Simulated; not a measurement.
# MgO (Fm-3m): Sn_Mg, q = 0

Aim: the structure, spin and electronic states of Sn_Mg in MgO (Fm-3m) with charge 0. The model is a cell of 54 host atoms with 1 Mg taken out and 1 Sn put in.

Main program and level: unnamed code; plane-wave PAW DFT, r2SCAN; relaxation and single points of a defect supercell.

## (1) Set-up

The cell holds 54 atoms: 26 Mg, 27 O and 1 Sn. Cell: a = 8.925 Å, b = 8.925 Å, c = 8.925 Å, α = 60.0°, β = 60.0°, γ = 60.0°. It derives from MgO (space group Fm-3m). Nearest the centre at fractional (0.667, 0.667, 0.333): Sn51 at 0.00 Å, O28 at 2.10 Å, O44 at 2.10 Å, O32 at 2.10 Å, O34 at 2.10 Å, O46 at 2.10 Å, O50 at 2.10 Å, Mg9 at 2.98 Å.

Screening for the image-charge correction: ε∞ = 3.24, ε0 = 10.37, from a response run on this crystal (DFPT, PBEsol) at that run's own cell.

The cell's shortest repeat is 8.9 Å.

## (2) Relaxation, r2SCAN

Each atom starts 0.05 Å or so off its site in a random direction: a symmetric start keeps its symmetry, and would miss off-centre moves and Jahn–Teller distortions. Forces are taken at one point at (¼, ¼, ¼).

The input, q0.relax/input.yaml:

```yaml
crystal:
  lattice:
    - [0.0, 6.31124291, 6.31124291]
    - [6.31124291, 0.0, 6.31124291]
    - [6.31124291, 6.31124291, 0.0]
  atoms:
    - { symbol: Mg, position: [0.0, 0.0, 0.0] }
    - { symbol: O, position: [0.16666667, 0.16666667, 0.16666667] }
    - { symbol: Mg, position: [0.0, 0.0, 0.33333333] }
    - { symbol: O, position: [0.16666667, 0.16666667, 0.5] }
    - { symbol: Mg, position: [0.0, 0.0, 0.66666667] }
    - { symbol: O, position: [0.16666667, 0.16666667, 0.83333333] }
    - { symbol: Mg, position: [0.0, 0.33333333, 0.0] }
    - { symbol: O, position: [0.16666667, 0.5, 0.16666667] }
    - { symbol: Mg, position: [0.0, 0.33333333, 0.33333333] }
    - { symbol: O, position: [0.16666667, 0.5, 0.5] }
    - { symbol: Mg, position: [0.0, 0.33333333, 0.66666667] }
    - { symbol: O, position: [0.16666667, 0.5, 0.83333333] }
    - { symbol: Mg, position: [0.0, 0.66666667, 0.0] }
    - { symbol: O, position: [0.16666667, 0.83333333, 0.16666667] }
    - { symbol: Mg, position: [0.0, 0.66666667, 0.33333333] }
    - { symbol: O, position: [0.16666667, 0.83333333, 0.5] }
    - { symbol: Mg, position: [0.0, 0.66666667, 0.66666667] }
    - { symbol: O, position: [0.16666667, 0.83333333, 0.83333333] }
    - { symbol: Mg, position: [0.33333333, 0.0, 0.0] }
    - { symbol: O, position: [0.5, 0.16666667, 0.16666667] }
    - { symbol: Mg, position: [0.33333333, 0.0, 0.33333333] }
    - { symbol: O, position: [0.5, 0.16666667, 0.5] }
    - { symbol: Mg, position: [0.33333333, 0.0, 0.66666667] }
    - { symbol: O, position: [0.5, 0.16666667, 0.83333333] }
    - { symbol: Mg, position: [0.33333333, 0.33333333, 0.0] }
    - { symbol: O, position: [0.5, 0.5, 0.16666667] }
    - { symbol: Mg, position: [0.33333333, 0.33333333, 0.33333333] }
    - { symbol: O, position: [0.5, 0.5, 0.5] }
    - { symbol: Mg, position: [0.33333333, 0.33333333, 0.66666667] }
    - { symbol: O, position: [0.5, 0.5, 0.83333333] }
    - { symbol: Mg, position: [0.33333333, 0.66666667, 0.0] }
    - { symbol: O, position: [0.5, 0.83333333, 0.16666667] }
    - { symbol: Mg, position: [0.33333333, 0.66666667, 0.33333333] }
    - { symbol: O, position: [0.5, 0.83333333, 0.5] }
    - { symbol: Mg, position: [0.33333333, 0.66666667, 0.66666667] }
    - { symbol: O, position: [0.5, 0.83333333, 0.83333333] }
    - { symbol: Mg, position: [0.66666667, 0.0, 0.0] }
    - { symbol: O, position: [0.83333333, 0.16666667, 0.16666667] }
    - { symbol: Mg, position: [0.66666667, 0.0, 0.33333333] }
    - { symbol: O, position: [0.83333333, 0.16666667, 0.5] }
    - { symbol: Mg, position: [0.66666667, 0.0, 0.66666667] }
    - { symbol: O, position: [0.83333333, 0.16666667, 0.83333333] }
    - { symbol: Mg, position: [0.66666667, 0.33333333, 0.0] }
    - { symbol: O, position: [0.83333333, 0.5, 0.16666667] }
    - { symbol: Mg, position: [0.66666667, 0.33333333, 0.33333333] }
    - { symbol: O, position: [0.83333333, 0.5, 0.5] }
    - { symbol: Mg, position: [0.66666667, 0.33333333, 0.66666667] }
    - { symbol: O, position: [0.83333333, 0.5, 0.83333333] }
    - { symbol: Mg, position: [0.66666667, 0.66666667, 0.0] }
    - { symbol: O, position: [0.83333333, 0.83333333, 0.16666667] }
    - { symbol: Sn, position: [0.66666667, 0.66666667, 0.33333333] }
    - { symbol: O, position: [0.83333333, 0.83333333, 0.5] }
    - { symbol: Mg, position: [0.66666667, 0.66666667, 0.66666667] }
    - { symbol: O, position: [0.83333333, 0.83333333, 0.83333333] }
  host:
    repeats: [3, 3, 3]
    atoms:
      - { symbol: Mg, position: [0.0, 0.0, 0.0] }
      - { symbol: O, position: [0.5, 0.5, 0.5] }
basis:
  ecutwfc: 500
  xc_grid: 2
hamiltonian:
  xc: r2scan
  pseudopotentials: { kind: paw, paw: { folder: soft_1 } }
kpoints:
  mp_grid: { grid: [1, 1, 1], shift: [0.25, 0.25, 0.25] }
scf:
  occupations: { method: fixed }
  max_iter: 100
output:
  forces: true
  charged_corrections:
    epsilon: 3.24
    static_epsilon: 10.37
    defect_position: [0.666667, 0.666667, 0.333333]
relax:
  f_tol: 0.02
  max_steps: 80
  random_displacement: { amplitude: 0.05, seed: 3788 }
checkpoint:
  write: "../q0.relax.run"
  compress: false
  write_wavefunctions: true
  write_every: 100000
```

Started as:

```console
dft run input.yaml --threads 4 --pin off --max-ram 7536MiB --backend cpu --events-out ev --progress --plain --runs-dir out
```

Numbers of over 12 decimals in the logs are rounded to 6 here.

The program printed:

```text
[... repeated set-up lines and file paths are left out, and long positions are rounded to six places ...]
Engine: dft, aarch64-unknown-linux-gnu
Pseudopotentials: kind: paw
Pseudopotential: Mg, paw, valence charge 10, recommended cutoff 500 eV (meta_gga), soft_1/Mg.paw
Pseudopotential: O, paw, valence charge 6, recommended cutoff 500 eV (meta_gga), soft_1/O.paw
Pseudopotential: Sn, paw, valence charge 14, recommended cutoff 500 eV (meta_gga), soft_1/Sn.paw
Functional definition: r2SCAN
  parameter k0 = 0.174
  parameter k1 = 0.065
  parameter a1 = 4.9479
  exchange = r2scan_x(k0 = k0, k1 = k1, a1 = a1)
  correlation = r2scan_c
Crystal: 54 atoms, lattice volume = 502.776 Å³
Basis set: ecut = 500 eV, 12675 PW (Γ), exchange–correlation on 144×144×144 points (8 copies of the dense FFT grid, shifted against one another)
Bands: 272, of which v1, the nominal top of the filled ones, is band 218 counted from 1 (217 counted from 0)
Symmetry: 1 space group operations
k-points: 1
Non-local potential: Mg, projectors of the file, l = 0: 3, l = 1: 2, l = 2: 1
Non-local potential: O, projectors of the file, l = 0: 2, l = 1: 2, l = 2: 1
Non-local potential: Sn, projectors of the file, l = 0: 2, l = 1: 2, l = 2: 2, l = 3: 1
PAW form: soft (Blöchl's): semilocal exchange-correlation on the pseudo side does not see the compensation charge
PAW frozen core: Mg, regenerated for the run's functional (the file was generated under x = pbe(κ = 0.804, μ = 0.219515), c = pbe(β = 0.066725))
PAW frozen core: O, regenerated for the run's functional (the file was generated under x = pbe(κ = 0.804, μ = 0.219515), c = pbe(β = 0.066725))
PAW frozen core: Sn, regenerated for the run's functional (the file was generated under x = pbe(κ = 0.804, μ = 0.219515), c = pbe(β = 0.066725))
PAW one-centre angular grid: Mg, 302 points (default); XC on 224 Gauss nodes
PAW one-centre angular grid: O, 302 points (default); XC on 160 Gauss nodes
PAW one-centre angular grid: Sn, 590 points (default); XC on 160 Gauss nodes
Initial density: superposition of atomic densities (chi_scale 0.1, normalization cell, long waves kept (reshape's long-wave potential 0.08 eV rms))
Initial wavefunctions: pseudopotential atomic-orbital guess
Functional: x = r2scan, c = r2scan; τ floored in thin density (d = 2e-4 eV/Å³)
SCF iter   1: F=—  HF=-71546.191145 eV  |F-HF|=—  |Δ(HF+E_count)|=         —  Δρ=7.83e-2  dr2=1.88e1  dr2_τ=2.00e0  ethr=3.10e-3  ⟨swp⟩=4.0  Hψ=843  notcnv=0  defer=51
preconditioner: auto → Resta (q_TF=auto, 2.664 Å⁻¹)  ε∞=3.0  [insulator: Δε(μ)=1.777 eV  Ē_g=17.637 eV  n_scr=168 (ndim 8)  ℏωp=25.0 eV  f_vac=0.000  ε∞_Penn≈3.0]
SCF iter   2: F=—  HF=-71552.474555 eV  |F-HF|=—  |Δ(HF+E_count)|=    6.28e0  Δρ=4.04e-2  dr2=5.03e0  dr2_τ=2.66e-1  ethr=3.10e-3  ⟨swp⟩=2.0  Hψ=488  notcnv=0  defer=49
SCF iter   3: F=—  HF=-71555.980873 eV  |F-HF|=—  |Δ(HF+E_count)|=    3.51e0  Δρ=1.22e-2  dr2=5.23e-1  dr2_τ=6.71e-2  ethr=1.15e-3  ⟨swp⟩=2.0  Hψ=420  notcnv=0  defer=49
SCF iter   4: F=—  HF=-71556.190486 eV  |F-HF|=—  |Δ(HF+E_count)|=   2.10e-1  Δρ=4.59e-3  dr2=8.57e-2  dr2_τ=1.12e-2  ethr=1.20e-4  ⟨swp⟩=2.0  Hψ=403  notcnv=0  defer=52
SCF iter   5: F=—  HF=-71556.197514 eV  |F-HF|=—  |Δ(HF+E_count)|=   7.03e-3  Δρ=9.06e-4  dr2=2.49e-3  dr2_τ=2.27e-4  ethr=1.96e-5  ⟨swp⟩=3.0  Hψ=340  notcnv=0  defer=52
SCF iter   6: F=—  HF=-71556.200819 eV  |F-HF|=—  |Δ(HF+E_count)|=   3.30e-3  Δρ=3.13e-4  dr2=2.87e-4  dr2_τ=3.34e-5  ethr=5.71e-7  ⟨swp⟩=2.0  Hψ=388  notcnv=0  defer=52
SCF iter   7: F=—  HF=-71556.201061 eV  |F-HF|=—  |Δ(HF+E_count)|=   2.41e-4  Δρ=8.25e-5  dr2=2.41e-5  dr2_τ=3.11e-6  ethr=6.58e-8  ⟨swp⟩=2.0  Hψ=337  notcnv=0  defer=52
SCF iter   8: F=-71556.201063 eV  HF=-71556.201062 eV  |F-HF|=1.45e-6  |Δ(HF+E_count)|=   1.24e-6  Δρ=2.46e-5  dr2=1.74e-6  dr2_τ=2.21e-7  ethr=2.29e-9  ⟨swp⟩=4.0  Hψ=800  notcnv=0
SCF 1 converged in 8 iterations: F = -71556.201063 eV  dr2 = 1.74e-6
  greatest PAW one-centre occupation: 1.000 electrons in one spin orbital (limit 2), on the Mg atom at site 36 (counted from 0), in its partial waves of l = 0
relax step   1: F+E_penalty+E_count = -71556.20106324 eV  Δ(F+E_penalty+E_count) = +0.000e0 eV  max|allowed force component| = 2.894e0 eV/Å  Δτ_max = 0.0000 Å  (8 SCF iters, dr2 threshold 1.00e-5 eV, accepted)
[... the SCF cycles and remarks between the steps are left out from here to the last step ...]
relax step   2: F+E_penalty+E_count = -71558.01503544 eV  Δ(F+E_penalty+E_count) = -1.814e0 eV  max|allowed force component| = 1.685e0 eV/Å  Δτ_max = 0.1271 Å  (7 SCF iters, dr2 threshold 1.00e-4 eV, accepted)
relax step   3: F+E_penalty+E_count = -71558.59235828 eV  Δ(F+E_penalty+E_count) = -5.773e-1 eV  max|allowed force component| = 6.352e-1 eV/Å  Δτ_max = 0.1337 Å  (6 SCF iters, dr2 threshold 1.00e-4 eV, accepted)
relax step   4: F+E_penalty+E_count = -71558.66037139 eV  Δ(F+E_penalty+E_count) = -6.801e-2 eV  max|allowed force component| = 4.165e-2 eV/Å  Δτ_max = 0.0357 Å  (4 SCF iters, dr2 threshold 5.73e-5 eV, accepted)
relax step   5: F+E_penalty+E_count = -71558.66037716 eV  Δ(F+E_penalty+E_count) = -5.767e-6 eV  max|allowed force component| = 4.196e-2 eV/Å  Δτ_max = 0.0000 Å  (4 SCF iters, accepted)
SCF iter   1: F=—  HF=-71558.660134 eV  |F-HF|=—  |Δ(HF+E_count)|=         —  Δρ=2.45e-4  dr2=2.78e-4  dr2_τ=1.66e-3  ethr=2.56e-7  ⟨swp⟩=4.0  Hψ=489  notcnv=0  defer=52
SCF iter   2: F=—  HF=-71558.660133 eV  |F-HF|=—  |Δ(HF+E_count)|=   1.39e-6  Δρ=1.22e-4  dr2=4.81e-5  dr2_τ=5.73e-6  ethr=6.38e-8  ⟨swp⟩=2.0  Hψ=405  notcnv=0  defer=52
SCF iter   3: F=—  HF=-71558.660700 eV  |F-HF|=—  |Δ(HF+E_count)|=   5.68e-4  Δρ=4.94e-5  dr2=1.02e-5  dr2_τ=1.20e-6  ethr=1.10e-8  ⟨swp⟩=2.0  Hψ=336  notcnv=0  defer=50
SCF iter   4: F=—  HF=-71558.660703 eV  |F-HF|=—  |Δ(HF+E_count)|=   2.15e-6  Δρ=1.16e-5  dr2=3.95e-7  dr2_τ=4.79e-8  ethr=2.34e-9  ⟨swp⟩=2.0  Hψ=410  notcnv=0  defer=50
SCF iter   5: F=-71558.660703 eV  HF=-71558.660703 eV  |F-HF|=5.84e-9  |Δ(HF+E_count)|=   2.14e-7  Δρ=3.52e-6  dr2=3.88e-8  dr2_τ=5.01e-9  ethr=2.29e-11  ⟨swp⟩=4.0  Hψ=826  notcnv=0
SCF 6 converged in 5 iterations: F = -71558.660703 eV  dr2 = 3.88e-8
relax step   6: F+E_penalty+E_count = -71558.66070280 eV  Δ(F+E_penalty+E_count) = -3.256e-4 eV  max|allowed force component| = 1.487e-3 eV/Å  Δτ_max = 0.0032 Å  (5 SCF iters, accepted)
NSCF: frozen V_eff on 1 k-points
the band table was solved once a step of the walk had ended and its energy, with any forces and stress, was formed, with the checks that follow a solve (1148 applications of the Hamiltonian). They found nothing against the state; [...]
iter 1 solved again at ethr=8.95e-12 eV; its pass at ethr=3.10e-3 eV (dr2=3.90e-8 eV) is discarded
SCF iter   1: F=—  HF=-71558.660703 eV  |F-HF|=—  |Δ(HF+E_count)|=         —  Δρ=3.52e-6  dr2=3.88e-8  dr2_τ=5.01e-9  ethr=8.95e-12  ⟨swp⟩=1.0  Hψ=755  notcnv=0
SCF iter   2: F=-71558.660703 eV  HF=-71558.660703 eV  |F-HF|=6.32e-9  |Δ(HF+E_count)|=   8.31e-9  Δρ=1.84e-6  dr2=1.15e-8  dr2_τ=1.04e-9  ethr=8.90e-12  ⟨swp⟩=3.0  Hψ=608  notcnv=0
SCF 7 converged in 2 iterations: F = -71558.660703 eV  dr2 = 1.15e-8
NSCF: frozen V_eff on 1 k-points
the band table was solved once a step of the walk had ended and its energy, with any forces and stress, was formed, with the checks that follow a solve (796 applications of the Hamiltonian). They found nothing against the state; [...]
SCF converged after 2 iterations
Free energy (F): -71558.660703 eV
Harris-Foulkes:  -71558.660703 eV  (|F-HF|=6.32e-9)
Internal energy: -71558.660703 eV  (E = F + TS)
E sigma→0 (E₀):  -71558.660703 eV
Fermi energy:    11.530449 eV
--- Per-component energies (eV) ---
  E_band       = -8040.962025
  E_kinetic    = 6718.032354
  E_local      = -44792.302340  (includes V_loc(G=0)·N_el)
  E_nonlocal   = 6613.602061
  E_hartree    = 15060.868737
  E_xc         = -2760.897979
  E_vxc        = -3895.296473  (∫ρ·V_xc dr)
  E_paw        = -16757.247682  (= ΣΔE_a)
  E_vpaw       = -3054.993795  (= ΣTr[D̂ρ^β])
  E_aug_tail   = 0.007438  (compensation charges beyond the density's cutoff)
  E_vtau       = 248.251445  (kinetic-family band-sum trace: ∫τ·v_τ [+ j·A + Jᵃ·Aᵃ] dr)
  E_ewald      = -35639.914793
  E_core_change = -0.808499  (= ΣΔE_core)
  E_smearing   = -0.000000  (= −TS)
  E_closure    = 0.000000  (closes the sum)
  Σ components = -71558.660703   (vs F -71558.660703, Δ=0.00e0)
--- Forces (eV/Å), atoms counted from 1 ---
  atom   1  Mg     0.00031172    -0.00024906    -0.00066820
  atom   2  O     -0.00019218     0.00024095     0.00041801
  [... 25 atoms left out ...]
  atom  28  O     -0.00035325     0.00104120     0.00038642
  [... 3 atoms left out ...]
  atom  32  O      0.00056617    -0.00001342     0.00085673
  [... 1 atom left out ...]
  atom  34  O     -0.00008543    -0.00156981    -0.00004023
  atom  35  Mg    -0.00047501    -0.00038207    -0.00021924
  [... 8 atoms left out ...]
  atom  44  O     -0.00085656     0.00087425     0.00031571
  [... 1 atom left out ...]
  atom  46  O     -0.00082017     0.00040204    -0.00076990
  atom  47  Mg     0.00043811    -0.00023942     0.00138499
  [... 2 atoms left out ...]
  atom  50  O      0.00005794    -0.00172750     0.00096824
  atom  51  Sn     0.00029973    -0.00031156     0.00013532
  [... 1 atom left out ...]
  atom  53  Mg    -0.00066134    -0.00034334     0.00058596
  [... 1 atom left out ...]
  max |Σ_I F_I| component: 1.29e-2 eV/Å
--- Band table (eV) ---
  k-point 0: bands = ["-66.8946", "-66.8929", "-66.8926", "-66.8925", [... 264 left out ...] "21.6101", "21.7365", "21.8611", "21.8921"]
--- Relaxed structure (6 steps of the walk, 6 accepted, 0 SCFs on fresh bases) ---
  F+E_penalty+E_count = -71558.66070280 eV   max|allowed force component| = 1.487e-3 eV/Å
  atoms:
    - { symbol: Mg, position: [0.002554, 0.002981, -0.003034] }
    - { symbol: O, position: [0.166457, 0.166897, 0.166147] }
    [... 25 atoms left out ...]
    - { symbol: O, position: [0.486133, 0.486583, 0.513460] }
    [... 3 atoms left out ...]
    - { symbol: O, position: [0.486155, 0.847361, 0.152669] }
    [... 1 atom left out ...]
    - { symbol: O, position: [0.486058, 0.847255, 0.513365] }
    - { symbol: Mg, position: [0.328952, 0.666931, 0.670542] }
    [... 8 atoms left out ...]
    - { symbol: O, position: [0.846919, 0.486597, 0.152675] }
    [... 1 atom left out ...]
    - { symbol: O, position: [0.846830, 0.486487, 0.513340] }
    - { symbol: Mg, position: [0.666487, 0.329367, 0.670557] }
    [... 2 atoms left out ...]
    - { symbol: O, position: [0.846836, 0.847228, 0.152588] }
    - { symbol: Sn, position: [0.666498, 0.666904, 0.333026] }
    [... 1 atom left out ...]
    - { symbol: Mg, position: [0.666476, 0.666895, 0.670522] }
    [... 1 atom left out ...]
```

The job ended after 79 s (4 threads of Arm Neoverse V1, shared host; peak memory 1.5 GiB; 5 min of CPU time).

Relaxation path:

```csv
step,energy less that of the first step (eV),largest force component (eV/Å)
1,0.0000,2.8941
2,-1.8140,1.6852
3,-2.3913,0.6352
4,-2.4593,0.0417
5,-2.4593,0.0420
6,-2.4596,0.0015
```

The atoms that moved most (Å, from the sites as typed, ahead of the random displacement, the mean shift of all atoms taken out):

```csv
atom,dx,dy,dz,length
O28,0.001,0.001,-0.173,0.173
O34,0.173,0.000,-0.001,0.173
O32,0.001,-0.173,0.001,0.173
O46,-0.001,0.173,-0.001,0.173
O44,-0.172,0.001,0.001,0.172
O50,-0.001,0.000,0.172,0.172
Mg47,0.000,0.027,-0.027,0.038
Mg9,-0.027,0.027,0.000,0.038
```

The largest force component ends at 0.0015 eV/Å, within the tolerance of 0.02 eV/Å. The energy fell by 2.46 eV, counted from the randomly displaced start.

Neighbours of Sn51 at the end:

```csv
atom,distance (Å)
O46,2.276
O44,2.276
O50,2.276
O28,2.276
O34,2.276
O32,2.276
Mg33,3.012
Mg53,3.012
Mg45,3.012
Mg49,3.012
Mg15,3.012
Mg39,3.012
Mg35,3.013
Mg9,3.013
Mg47,3.013
Mg37,3.013
```

[end of part 1 of 2]

[Logs are printed without paths, hosts, clocks, repeated set-up lines and the standing remarks that a program may print on its own settings, such as how far it seeks lower states.]

[Hosts, paths, dates, database ids (printed as entryN), source tags and the programs' standing remarks are cut or masked in the printed files.]

[A defect's name tells the site on which it was built; relaxed atoms can leave that site.]

[For some hosts the program warned that the k-mesh of the response run may be too coarse for force constants and the static dielectric constant; such warnings are not shown here.]
